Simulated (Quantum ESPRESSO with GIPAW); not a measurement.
# Octahedral tilting in SrZrO3 seen by 87Sr

Starting from the cubic perovskite, neighbouring octahedra are turned by θ about [001] in opposite senses, in all three directions (tilt system a⁰a⁰c⁻). The cell and the cations are held, so the in-plane bonds lengthen as 1/cos θ. GIPAW with PBEsol and plane-wave PAW files from pslibrary 1.0.0 recipes (Zr spn, Sr spn, O n), cutoffs 55 and 330 Ry, a 5×5×5 mesh in every shielding run (Quantum ESPRESSO with GIPAW, a patched development version), without spin-orbit coupling. The atoms are held where the series puts them. The cells were built for this series from an entry of the Crystallography Open Database, taken as a prototype, and need not be stable phases.

One member of the series, SrZrO3 (I4/mcm) at 6 °, as used in the shielding run:

```xyz
10
Lattice="0.0000 4.1200 4.1200 4.1200 0.0000 4.1200 4.1200 4.1200 0.0000" Properties=species:S:1:pos:R:3 pbc="T T T"
Zr    0.0000    0.0000    0.0000
Zr    4.1200    4.1200    4.1200
Sr    2.0600    2.0600    2.0600
Sr    6.1800    6.1800    6.1800
O     2.0600    4.3365    4.1200
O     3.9035    2.0600    4.1200
O     4.1200    4.1200    2.0600
O     6.1800    3.9035    4.1200
O     4.3365    6.1800    4.1200
O     4.1200    4.1200    6.1800
```

| angle θ (°) | θ² (deg²) | mean bond at Sr (Å) | σ_iso of Sr (ppm) |
| --- | --- | --- | --- |
| 0 | 0.00 | 2.9133 | 2970.28 |
| 1.5 | 2.25 | 2.9134 | 2969.02 |
| 3 | 9.00 | 2.9139 | 2965.20 |
| 4.5 | 20.25 | 2.9148 | ? |
| 6 | 36.00 | 2.9160 | 2950.41 |
| 7.5 | 56.25 | 2.9175 | 2939.77 |
| 9 | 81.00 | 2.9194 | 2927.20 |
| 10.5 | 110.25 | 2.9217 | 2912.88 |
| 12 | 144.00 | 2.9243 | 2896.94 |

**Task.** Fit σ_iso of Sr against x, the square of the angle in deg²; judge whether a straight line is enough, and predict the withheld row (x = 20.25 deg²).

1. The 8 known rows give Σx = 438.75, Σy = 23531.70, Σx² = 43998.1875 and Σxy = 1280351.4975.

2. Slope b = (nΣxy − ΣxΣy)/(nΣx² − (Σx)²) = -0.51241 and intercept a = (Σy − bΣx)/n = 2969.57 ppm.

3. Residuals y − a − bx, in the order of the table: +0.71, +0.61, +0.25, -0.71, -0.97, -0.86, -0.19, +1.16 ppm; r.m.s. 0.75 ppm, R² = 0.999. They bend, and a quadratic term takes most of them away: y = 2970.2464 − 0.5618612 x + 3.69233e-4 x², r.m.s. 0.056 ppm.

4. At x = 20.25 deg², inside the fitted range, the line gives 2959.19 ppm and the parabola 2959.02 ppm.

5. The run gives 2958.94 ppm. The line misses by +0.25 ppm, the parabola by +0.08 ppm; that is within twice the r.m.s. of the parabola. Verdict: a line is not enough; the parabola both fits and predicts better.

Between neighbouring rows of the full table the slope is -5.6 ppm for 10 deg² of θ² at the low end and -4.7 at the high end. Turning by −θ gives the same structure shifted by one cell, so a mean over an element is even in θ: hence the fit against θ². The macroscopic shape term is left out. It is common to all sites of a cell; for a sphere, judged roughly from the xx and yy parts of the valence susceptibility, it lies between 5.4 and 6.0 ppm in these runs.

Measured cost of this study's runs, whether or not they are used above (PBEsol, SrZrO3, 10 atoms, cutoff 55 Ry), on shared hosts:

| program | run | k-mesh | hardware | runs | wall time |
| --- | --- | --- | --- | --- | --- |
| Quantum ESPRESSO's pw.x | SCF | 4×4×4 | 4 MPI ranks of AMD EPYC (Zen 3) | 2 | 3.5 to 4 min each |
| Quantum ESPRESSO's pw.x | SCF | 5×5×5 | 4 MPI ranks of AMD EPYC (Zen 3) | 2 | 6.1 to 7.6 min each |
| Quantum ESPRESSO's gipaw.x | NMR shieldings | 5×5×5 | 4 MPI ranks of AMD EPYC (Zen 3) | 2 | 40 min each |
| Quantum ESPRESSO's pw.x | SCF | 4×4×4 | 4 MPI ranks of Arm Neoverse V1 | 5 | 1.8 to 3.4 min each |
| Quantum ESPRESSO's pw.x | SCF | 5×5×5 | 4 MPI ranks of Arm Neoverse V1 | 5 | 2.5 to 4.6 min each |
| Quantum ESPRESSO's gipaw.x | NMR shieldings | 5×5×5 | 4 MPI ranks of Arm Neoverse V1 | 5 | 14 to 26 min each |
| Quantum ESPRESSO's pw.x | SCF | 4×4×4 | 4 MPI ranks of AMD EPYC 7B13 (Zen 3) | 1 | 1.8 min |
| Quantum ESPRESSO's pw.x | SCF | 5×5×5 | 4 MPI ranks of AMD EPYC 7B13 (Zen 3) | 1 | 3.4 min |
| Quantum ESPRESSO's gipaw.x | NMR shieldings | 5×5×5 | 4 MPI ranks of AMD EPYC 7B13 (Zen 3) | 1 | 15 min |
| Quantum ESPRESSO's pw.x | SCF | 4×4×4 | 4 MPI ranks of Arm Neoverse V2 | 1 | 1.8 min |
| Quantum ESPRESSO's pw.x | SCF | 5×5×5 | 4 MPI ranks of Arm Neoverse V2 | 1 | 4.5 min |
| Quantum ESPRESSO's gipaw.x | NMR shieldings | 5×5×5 | 4 MPI ranks of Arm Neoverse V2 | 1 | 20 min |

Each time is that of one step. Some steps read the files of earlier runs, which need not all be listed here.

[Logs are printed without paths, hosts, clocks, repeated set-up lines and the standing remarks that a program may print on its own settings, such as how far it seeks lower states.]

[Hosts, paths, dates, database ids (printed as entryN), source tags and the programs' standing remarks are cut or masked in the printed files.]

[This study's Quantum ESPRESSO runs used a patched development version (8.0dev).]
